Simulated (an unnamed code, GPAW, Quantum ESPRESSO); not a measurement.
# Angle-resolved view of the (001) face of PtTe (12-atom slab)

How far below the vacuum do the levels of the (001) face of PtTe (12-atom slab) lie, and where along the normal do they sit?

What experiments report for this system:
- Band energy, surface band crossing at M-bar relative to Fermi level: -1.4 eV (ARPES, 11 eV laser, curvature analysis; crystal cleaved in vacuum; 7 K; very weak surface-band feature, read from a curvature plot and assigned by comparison with theory). “Electronic and topological properties of the van der Waals layered superconductor PtTe”, 2022, arxiv:2203.06655.

Calculated with the unnamed code, Quantum ESPRESSO 7.5 and GPAW 26.7.0; DFT, LDA, plane-wave PAW, default files, scalar-relativistic, in the first sound run; inputs show where later runs differ.

The database entry behind the starting cell differs from later determinations by our own check (c about 0.8 % long), so it need not match the best structure at ambient conditions.

### 1. Set-up

It takes space group R-3m (No. 166, trigonal). Conventional cell: a = 3.963 Å, b = 3.963 Å, c = 19.983 Å, α = 90.00°, β = 90.00°, γ = 120.00°. Pt has 3 Te at 2.59 Å and 3 Pt at 2.72 Å nearest. Te has 3 Pt at 2.59 Å nearest. Farther neighbours and most contacts between anions are not listed.

### 2. The crystal that the slab is cut from

The crystal itself, as given and without relaxation, is the reference for what the surface changes.

input.yaml

```yaml
crystal:
  lattice:
    - [1.9815661262, 1.1440577364, 6.6610334788]
    - [-1.9815661262, 1.1440577364, 6.6610334788]
    - [0.0, -2.2881154728, 6.6610334788]
  atoms:
    - { symbol: Pt, position: [0.1296666667, 0.1296666667, 0.1296666667] }
    - { symbol: Pt, position: [0.8703333333, 0.8703333333, 0.8703333333] }
    - { symbol: Te, position: [0.402, 0.402, 0.402] }
    - { symbol: Te, position: [0.598, 0.598, 0.598] }
kpoints:
  mp_grid: { grid: [8, 8, 8] }
scf:
  occupations: { method: fermi_dirac, width: 0.02 }
  n_extra_bands: 12
hamiltonian:
  xc: lda
  pseudopotentials: { kind: paw }
output:
  forces: true
  stress: true
  dos:
    projected: true
    de: 0.05
    e_range: [-30, 12]
    nscf_kmesh: { grid: [12, 12, 12] }
```

Run with:

```
dft run input.yaml --threads 4 --pin off --max-ram 14336MiB --backend cpu --events-out ev --progress --plain --runs-dir out
```

Numbers of over 12 decimals in the logs are rounded to 6 here.

The log of the run:

```text
basis.fft_grid_basis auto: the FFT boxes are laid along the combinations [[1, 0, -1], [0, 1, -1], [0, 0, 1]] of the cell's own vectors, 3.963, 3.963 and 7.043 Å long. The dense box has 27×27×48 points. Along the cell's own vectors, as sized, it would have 48×48×48, 3.16 times as many. Of the 12 symmetry operations that the crystal satisfies within crystal.symmetry.tolerance (time reversal apart; of a slab, those that [...]
scf.n_extra_bands = 12 over 34 filled bands (N_el = 68.0): the run solves 46 bands
Engine: dft, aarch64-unknown-linux-gnu
Pseudopotentials: kind: paw
Pseudopotential: Pt, paw, valence charge 18, recommended cutoff 420 eV (normal), Pt.paw
Pseudopotential: Te, paw, valence charge 16, recommended cutoff 420 eV (normal), Te.paw
Functional definition: SPW92
  exchange = slater_x
  correlation = pw_c
Crystal: 4 atoms, lattice volume = 90.604 Å³
Basis set: ecut = 420 eV, 1775 PW (Γ), FFT grids on a1−a3, a2−a3, a3
Bands: 46, of which v1, the nominal top of the filled ones, is band 34 counted from 1 (33 counted from 0)
Symmetry: 12 space group operations
Space group: R-3m (ITA 166), of the structure as read, at distance tolerance 4.5e-5 Å
k-points: 65 of 512
Non-local potential: Pt, projectors of the file, l = 0: 3, l = 1: 2, l = 2: 2, l = 3: 1
Non-local potential: Te, projectors of the file, l = 0: 2, l = 1: 2, l = 2: 2, l = 3: 2
PAW form: soft (Blöchl's): semilocal exchange-correlation on the pseudo side does not see the compensation charge
PAW frozen core: Pt, regenerated for the run's functional, and the local potential with it (the file was generated under x = pbe(κ = 0.804, μ = 0.219515), c = pbe(β = 0.066725))
PAW frozen core: Te, regenerated for the run's functional, and the local potential with it (the file was generated under x = pbe(κ = 0.804, μ = 0.219515), c = pbe(β = 0.066725))
PAW one-centre angular grid: Pt, 590 points (default); XC on 64 Gauss nodes
PAW one-centre angular grid: Te, 590 points (default); XC on 64 Gauss nodes
Initial density: superposition of atomic densities (neutral atoms: chi_scale 0, normalization atom), corrected by the library's trained network
Initial wavefunctions: pseudopotential atomic-orbital guess
Functional: x = slater, c = lda
SCF iter   1: F=—  HF=-38145.734310 eV  |F-HF|=—  |Δ(HF+E_count)|=         —  Δρ=6.46e-3  dr2=2.23e-2  ethr=1.77e-3  ⟨swp⟩=6.4  Hψ=12522  notcnv=0  defer=116
preconditioner: auto → LDOS  [metal: Δε(μ)=0.025 eV  Ē_g=11.129 eV  σ=0.020 eV  W_gap=0.28  n_scr=28 (ndim 8)  ℏωp=22.1 eV  f_vac=0.021  D(μ)=2.21/eV (n_scr^D=16)  β→1.0]
SCF iter   2: F=—  HF=-38145.731899 eV  |F-HF|=—  |Δ(HF+E_count)|=   2.41e-3  Δρ=3.11e-3  dr2=1.13e-2  ethr=3.27e-5  ⟨swp⟩=3.0  Hψ=6043  notcnv=0  defer=360
SCF iter   3: F=—  HF=-38145.728104 eV  |F-HF|=—  |Δ(HF+E_count)|=   3.80e-3  Δρ=8.40e-4  dr2=8.87e-4  ethr=1.65e-5  ⟨swp⟩=2.9  Hψ=5044  notcnv=0  defer=360
SCF iter   4: F=—  HF=-38145.727845 eV  |F-HF|=—  |Δ(HF+E_count)|=   2.58e-4  Δρ=1.58e-4  dr2=3.09e-5  ethr=1.31e-6  ⟨swp⟩=2.0  Hψ=4368  notcnv=0  defer=360
SCF iter   5: F=—  HF=-38145.727841 eV  |F-HF|=—  |Δ(HF+E_count)|=   4.13e-6  Δρ=4.26e-5  dr2=2.04e-6  ethr=4.55e-8  ⟨swp⟩=2.0  Hψ=4304  notcnv=0  defer=360
SCF iter   6: F=—  HF=-38145.727841 eV  |F-HF|=—  |Δ(HF+E_count)|=   1.84e-7  Δρ=1.48e-5  dr2=2.55e-7  ethr=2.99e-9  ⟨swp⟩=2.7  Hψ=4638  notcnv=0  defer=360
SCF iter   7: F=-38145.727841 eV  HF=-38145.727841 eV  |F-HF|=3.92e-9  |Δ(HF+E_count)|=   5.29e-8  Δρ=2.88e-6  dr2=8.36e-9  ethr=1.47e-10  ⟨swp⟩=11.8  Hψ=14933  notcnv=0
SCF 1 converged in 7 iterations: F = -38145.727841 eV  dr2 = 8.36e-9
  greatest PAW one-centre occupation: 1.000 electrons in one spin orbital (limit 2), on the Pt atom at site 1 (counted from 0), in its partial waves of l = 0
NSCF: frozen V_eff on 189 k-points
SCF converged after 7 iterations
Free energy (F): -38145.727841 eV
Harris-Foulkes:  -38145.727841 eV  (|F-HF|=3.92e-9)
Internal energy: -38145.724754 eV  (E = F + TS)
E sigma→0 (E₀):  -38145.726298 eV
Entropy (-TS):   -0.003087 eV (-0.772 meV/atom)
Fermi energy:    14.246695 eV
--- Per-component energies (eV) ---
  E_band       = -946.217843
  E_kinetic    = 1644.528548
  E_local      = -7013.426817  (includes V_loc(G=0)·N_el)
  E_nonlocal   = -195.968490
  E_hartree    = 3397.031648
  E_xc         = -770.258133
  E_vxc        = -817.574053  (∫ρ·V_xc dr)
  E_paw        = -27377.005750  (= ΣΔE_a)
  E_vpaw       = -1357.838675  (= ΣTr[D̂ρ^β])
  E_aug_tail   = -0.000101  (compensation charges beyond the density's cutoff)
  E_ewald      = -7832.910720
  E_core_change = 2.285061  (= ΣΔE_core)
  E_smearing   = -0.003087  (= −TS)
  E_closure    = -0.000000  (closes the sum)
  Σ components = -38145.727841   (vs F -38145.727841, Δ=0.00e0)
--- Forces (eV/Å), atoms counted from 1 ---
  atom   1  Pt     0.00000000     0.00000000     0.20690787
  atom   2  Pt     0.00000000    -0.00000000    -0.20690787
  atom   3  Te     0.00000000    -0.00000000     0.10333500
  atom   4  Te     0.00000000     0.00000000    -0.10333500
  max |Σ_I F_I| component: 5.78e-19 eV/Å
--- Stress (GPa, compression-positive) ---
       -2.995282       0.000000       0.000000
        0.000000      -2.995282       0.000000
        0.000000       0.000000      -2.652872
  P = ⅓ Tr σ = -2.8811 GPa (-28.811 kbar)
--- Band table (eV; the first three rows and the last of 65) ---
  k-point 0: bands = [... 30 lower, 12.4969, 14.9192, 14.9192, 15.0802, 15.4552, 17.0890, 17.0890, 18.8299, ... 8 higher]
  k-point 1: bands = [... 30 lower, 12.5752, 13.6484, 14.8298, 15.3339, 15.9535, 16.4473, 16.6764, 19.4836, ... 8 higher]
  k-point 2: bands = [... 30 lower, 12.3875, 12.6243, 13.7036, 14.5569, 15.4665, 15.9246, 17.4562, 18.6315, ... 8 higher]
  k-point 64: bands = [... 30 lower, 12.5367, 12.6331, 15.4782, 15.4782, 16.1955, 16.1955, 17.7181, 18.7296, ... 8 higher]
```

Run time: 13 s. Hardware: 4 threads of Arm Neoverse V1, shared host; peak memory 0.62 GiB; 51 s of CPU time.

Numbers from this step:

```
free energy                                    : -38145.7278 eV
energy at zero smearing                        : -38145.7263 eV
smearing term TS                               : 0.003087 eV
Fermi energy                                   : 14.25 eV
symmetry operations                            : 12
pressure                                       : -2.881 GPa
zero of energy                                 : Fermi level
share of occupied states in no projected shell : 0.013 of the occupied states in the window
DOS at the Fermi level                         : 1.968 states/eV/cell
```

The spectra weight each projected shell by its atomic cross section (Dirac–Hartree–Slater) and angular factor, for linear light with the analyser at 10° from the polarisation. Broadening, on top of any smearing of the DOS itself: a Gaussian of 0.6 eV and a Lorentzian of 0.05 eV plus 0.03 times the binding energy (full widths), Fermi edge at 77 K. Curves are cut 10 eV under the photon energy, above any shell that the free atom's threshold puts out of reach, or at the lower edge of the window: 11.2 eV at 21.2 eV, 14.8 eV at 60 eV, 14.8 eV at 1486.7 eV and 14.8 eV at 8047.8 eV. Dipole terms alone, which is rough above 3 keV; no background, satellites or final-state effects.

Share of each shell in the spectrum's area (%), by photon energy:

```
shell  21.2 eV  60 eV  1486.7 eV  8047.8 eV
Pt 6s      0.1    0.1        1.2        3.5
Pt 5d     67.1   96.9       79.1       65.3
Te 5s      0.0    1.6        8.0       17.7
Te 5p     32.5    1.3       11.6       13.2
```

At the Fermi level the DOS is 1.97 states/eV a cell, and on the broadened curves Te 5p holds 61 % of the total there.

### 3. Relaxing the atoms

System of this step: TePt. The cell holds 12 atoms: 6 Te and 6 Pt. Its edges and angles: a = 3.963 Å, b = 3.963 Å, c = 30.239 Å, α = 90.0°, β = 90.0°, γ = 120.0°. It derives from TePt. How the cell was made: stoichiometric; both faces alike. Regions: L1, 1 atom (1 Te); L2, 1 atom (1 Pt); L3, 1 atom (1 Pt); mid, 2 atoms (2 Pt); rest, 7 atoms (5 Te and 2 Pt). Vacuum lies along c.

The cut or typed positions aren't at rest, and spectra shift with geometry, so the relaxation comes first. 4 atoms are held to stand for the bulk.

input.yaml

```yaml
crystal:
  lattice:
    - [3.9631322524, 0.0, 0.0]
    - [-1.9815661262, 3.4321732092, 0.0]
    - [0.0, 0.0, 30.2387546431]
  atoms:
    - { symbol: Te, position: [0.666666667, 0.333333333, 0.785044058] }
    - { symbol: Pt, position: [0.333333333, 0.666666667, 0.744732572] }
    - { symbol: Pt, position: [0.0, 0.0, 0.695830114] }
    - { symbol: Te, position: [0.666666667, 0.333333333, 0.655518628] }
    - { symbol: Te, position: [0.333333333, 0.666666667, 0.564762715] }
    - { symbol: Pt, position: [0.0, 0.0, 0.524451229] }
    - { symbol: Pt, position: [0.666666667, 0.333333333, 0.475548771] }
    - { symbol: Te, position: [0.333333333, 0.666666667, 0.435237285] }
    - { symbol: Te, position: [0.0, 0.0, 0.344481372] }
    - { symbol: Pt, position: [0.666666667, 0.333333333, 0.304169886] }
    - { symbol: Pt, position: [0.333333333, 0.666666667, 0.255267428] }
    - { symbol: Te, position: [0.0, 0.0, 0.214955942] }
kpoints:
  mp_grid: { grid: [6, 6, 1] }
scf:
  occupations: { method: fermi_dirac, width: 0.02 }
  n_extra_bands: 11
hamiltonian:
  xc: lda
  pseudopotentials: { kind: paw }
output:
  forces: true
  write_potential: true
  volumetric_format: []
relax:
  f_tol: 0.03
  max_steps: 45
  constraints: [{ sites: [4, 5, 6, 7] }]
```

The log of the run:

```text
[...]
Crystal: 12 atoms, lattice volume = 411.312 Å³
Basis set: ecut = 420 eV, 8141 PW (Γ)
Bands: 113, of which v1, the nominal top of the filled ones, is band 102 counted from 1 (101 counted from 0)
Symmetry: 12 space group operations
[...]
k-points: 7 of 36
[...]
SCF iter   1: F=—  HF=-114436.758996 eV  |F-HF|=—  |Δ(HF+E_count)|=         —  Δρ=5.36e-3  dr2=2.06e-1  ethr=1.77e-3  ⟨swp⟩=7.7  Hψ=3169  notcnv=0
[...]
SCF iter   6: F=-114436.727073 eV  HF=-114436.727073 eV  |F-HF|=8.43e-8  |Δ(HF+E_count)|=   3.25e-7  Δρ=1.23e-5  dr2=7.14e-7  ethr=8.62e-9  ⟨swp⟩=9.3  Hψ=6475  notcnv=0
SCF 1 converged in 6 iterations: F = -114436.727073 eV  dr2 = 7.14e-7
[...]
relax step   1: F+E_penalty+E_count = -114436.72707311 eV  Δ(F+E_penalty+E_count) = +0.000e0 eV  max|allowed force component| = 3.818e-1 eV/Å  Δτ_max = 0.0000 Å  (6 SCF iters, dr2 threshold 2.25e-5 eV, accepted)
[...]
iter 1 solved again at ethr=1.61e-4 eV; its pass at ethr=3.10e-3 eV (dr2=3.28e-1 eV) is discarded
[...]
SCF iter   6: F=-114436.617239 eV  HF=-114436.617239 eV  |F-HF|=1.53e-7  |Δ(HF+E_count)|=   1.20e-5  Δρ=2.02e-5  dr2=1.69e-6  ethr=4.47e-9  ⟨swp⟩=10.3  Hψ=6850  notcnv=0
SCF 2 converged in 6 iterations: F = -114436.617239 eV  dr2 = 1.69e-6
relax step   2: F+E_penalty+E_count = -114436.61723916 eV  Δ(F+E_penalty+E_count) = +1.098e-1 eV  max|allowed force component| = 7.262e-1 eV/Å  Δτ_max = 0.1917 Å  (6 SCF iters, dr2 threshold 9.11e-6 eV, rejected (line search))
SCF iter   1: F=—  HF=-114436.782471 eV  |F-HF|=—  |Δ(HF+E_count)|=         —  Δρ=5.25e-3  dr2=1.41e-1  ethr=6.30e-4  ⟨swp⟩=4.3  Hψ=1690  notcnv=0  defer=28
[...]
SCF iter   7: F=-114436.767521 eV  HF=-114436.767521 eV  |F-HF|=3.80e-8  |Δ(HF+E_count)|=   1.39e-7  Δρ=3.98e-6  dr2=9.23e-8  ethr=4.90e-11  ⟨swp⟩=10.3  Hψ=5879  notcnv=0
SCF 3 converged in 7 iterations: F = -114436.767521 eV  dr2 = 9.23e-8
relax step   3: F+E_penalty+E_count = -114436.76752082 eV  Δ(F+E_penalty+E_count) = -4.045e-2 eV  max|allowed force component| = 7.502e-2 eV/Å  Δτ_max = 0.0929 Å  (7 SCF iters, accepted)
[...]
relax step   4: F+E_penalty+E_count = -114436.77428134 eV  Δ(F+E_penalty+E_count) = -6.761e-3 eV  max|allowed force component| = 8.150e-2 eV/Å  Δτ_max = 0.0973 Å  (8 SCF iters, accepted)
SCF iter   1: F=—  HF=-114436.775809 eV  |F-HF|=—  |Δ(HF+E_count)|=         —  Δρ=1.33e-3  dr2=2.53e-3  ethr=1.19e-5  ⟨swp⟩=3.7  Hψ=1657  notcnv=0  defer=30
[...]
SCF iter   6: F=-114436.775589 eV  HF=-114436.775589 eV  |F-HF|=4.29e-8  |Δ(HF+E_count)|=   1.20e-7  Δρ=3.03e-6  dr2=5.50e-8  ethr=4.90e-11  ⟨swp⟩=10.0  Hψ=5769  notcnv=0
SCF 5 converged in 6 iterations: F = -114436.775589 eV  dr2 = 5.50e-8
relax step   5: F+E_penalty+E_count = -114436.77558941 eV  Δ(F+E_penalty+E_count) = -1.308e-3 eV  max|allowed force component| = 7.266e-3 eV/Å  Δτ_max = 0.0196 Å  (6 SCF iters, accepted)
NSCF: frozen V_eff on 7 k-points
the band table was solved once a step of the walk had ended and its energy, with any forces and stress, was formed, with the checks that follow a solve (3607 applications of the Hamiltonian). They found nothing against the state; the energy, forces and stress were not computed again (output.eigenvalues in the input reference)
WARN: The output density's exchange-correlation potential varies sharply where the density is thin. Do not read a vacuum level from v_tot or v_xc, or from such a field of the output density. On a cell that repeats whose density bears no net charge and no dipole along the vacuum's axis use v_es (v_loc + v_h of the components); under efield.dipole_correction with no amplitude use v_es + v_field, which holds any externa [...]
SCF converged after 6 iterations
Free energy (F): -114436.775589 eV
[...]
Internal energy: -114436.771973 eV  (E = F + TS)
E sigma→0 (E₀):  -114436.773781 eV
Entropy (-TS):   -0.003616 eV (-0.301 meV/atom)
Fermi energy:    7.829662 eV
[...]
--- Forces (eV/Å), atoms counted from 1 ---
  atom   1  Te     0.00000000     0.00000000     0.00247805
  atom   2  Pt     0.00000000     0.00000000    -0.00112672
  atom   3  Pt     0.00000000    -0.00000000    -0.00194893
  atom   4  Te     0.00000000     0.00000000     0.00726560
  atom   5  Te    -0.00000000     0.00000000    -0.17024330
  atom   6  Pt     0.00000000     0.00000000    -0.33433642
  atom   7  Pt     0.00000000    -0.00000000     0.33433642
  atom   8  Te     0.00000000    -0.00000000     0.17024330
  atom   9  Te     0.00000000     0.00000000    -0.00726560
  atom  10  Pt     0.00000000     0.00000000     0.00194893
  atom  11  Pt     0.00000000     0.00000000     0.00112672
  atom  12  Te    -0.00000000    -0.00000000    -0.00247805
  max |Σ_I F_I| component: 1.08e-16 eV/Å
--- Band table (eV; the first three rows and the last of 7) ---
  k-point 0: bands = [... 98 lower, 8.7575, 8.7575, 9.0093, 9.0093, 9.2480, 9.9573, 9.9573, 10.0519, ... 7 higher]
  k-point 1: bands = [... 98 lower, 8.0202, 8.3530, 8.5729, 8.6794, 8.8464, 9.2413, 9.4419, 9.7259, ... 7 higher]
  k-point 2: bands = [... 98 lower, 6.9839, 7.0843, 7.3516, 7.5651, 7.6309, 8.1750, 8.7687, 9.3703, ... 7 higher]
  k-point 6: bands = [... 98 lower, 6.4759, 6.7035, 6.7035, 6.7727, 7.0544, 7.0544, 7.0773, 9.0450, ... 7 higher]
--- Relaxed structure (5 steps of the walk, 4 accepted, 0 SCFs on fresh bases) ---
  F+E_penalty+E_count = -114436.77558941 eV   max|allowed force component| = 7.266e-3 eV/Å
  atoms:
    - { symbol: Te, position: [0.666667, 0.333333, 0.779051] }
    - { symbol: Pt, position: [0.333333, 0.666667, 0.739794] }
    - { symbol: Pt, position: [0, 0, 0.692469] }
    - { symbol: Te, position: [0.666667, 0.333333, 0.652530] }
    - { symbol: Te, position: [0.333333, 0.666667, 0.564762715] }
    - { symbol: Pt, position: [0.0, 0.0, 0.524451229] }
    - { symbol: Pt, position: [0.666667, 0.333333, 0.475548771] }
    - { symbol: Te, position: [0.333333, 0.666667, 0.435237285] }
    - { symbol: Te, position: [0, 0, 0.347470] }
    - { symbol: Pt, position: [0.666667, 0.333333, 0.307531] }
    - { symbol: Pt, position: [0.333333, 0.666667, 0.260206] }
    - { symbol: Te, position: [0, 0, 0.220949] }
```

Wall time 29 s (4 threads); peak memory 1.3 GiB; 1.9 min of CPU time.

The steps of the relaxation:

```
step  energy less that of the first step (eV)  largest force component (eV/Å)
   1                                   0.0000                          0.3818
   2                                   0.1098                          0.7262
   3                                  -0.0404                          0.0750
   4                                  -0.0472                          0.0815
   5                                  -0.0485                          0.0073
```

Relaxation step 2 was tried and not accepted.

The run keeps the 12 symmetry operations that it works with, so distortions that break them were not tested.

The atoms that moved most (Å):

```
atom     dx     dy      dz  length
Te12  0.000  0.000   0.181   0.181
 Te1  0.000  0.000  -0.181   0.181
Pt11  0.000  0.000   0.149   0.149
 Pt2  0.000  0.000  -0.149   0.149
Pt10  0.000  0.000   0.102   0.102
 Pt3  0.000  0.000  -0.102   0.102
 Te4  0.000  0.000  -0.090   0.090
 Te9  0.000  0.000   0.090   0.090
```

This step gave:

```
free energy               : -114436.7756 eV
energy at zero smearing   : -114436.7738 eV
smearing term TS          : 0.003616 eV
Fermi energy              : 7.830 eV
work function, upper face : 4.726 eV
work function, lower face : 4.726 eV
```

The relaxation ends 4.0 meV an atom lower, with a largest force component of 0.0073 eV/Å on the free atoms.

[end of part 1 of 9]

[Logs are printed without paths, hosts, clocks, repeated set-up lines and the standing remarks that a program may print on its own settings, such as how far it seeks lower states.]

[Hosts, paths, dates, database ids (printed as entryN), source tags and the programs' standing remarks are cut or masked in the printed files.]

[Maps of the electrostatic potential energy from the unnamed code leave out the sawtooth potential of an applied field or a dipole correction, so their vacuum need not be flat; work functions include it.]
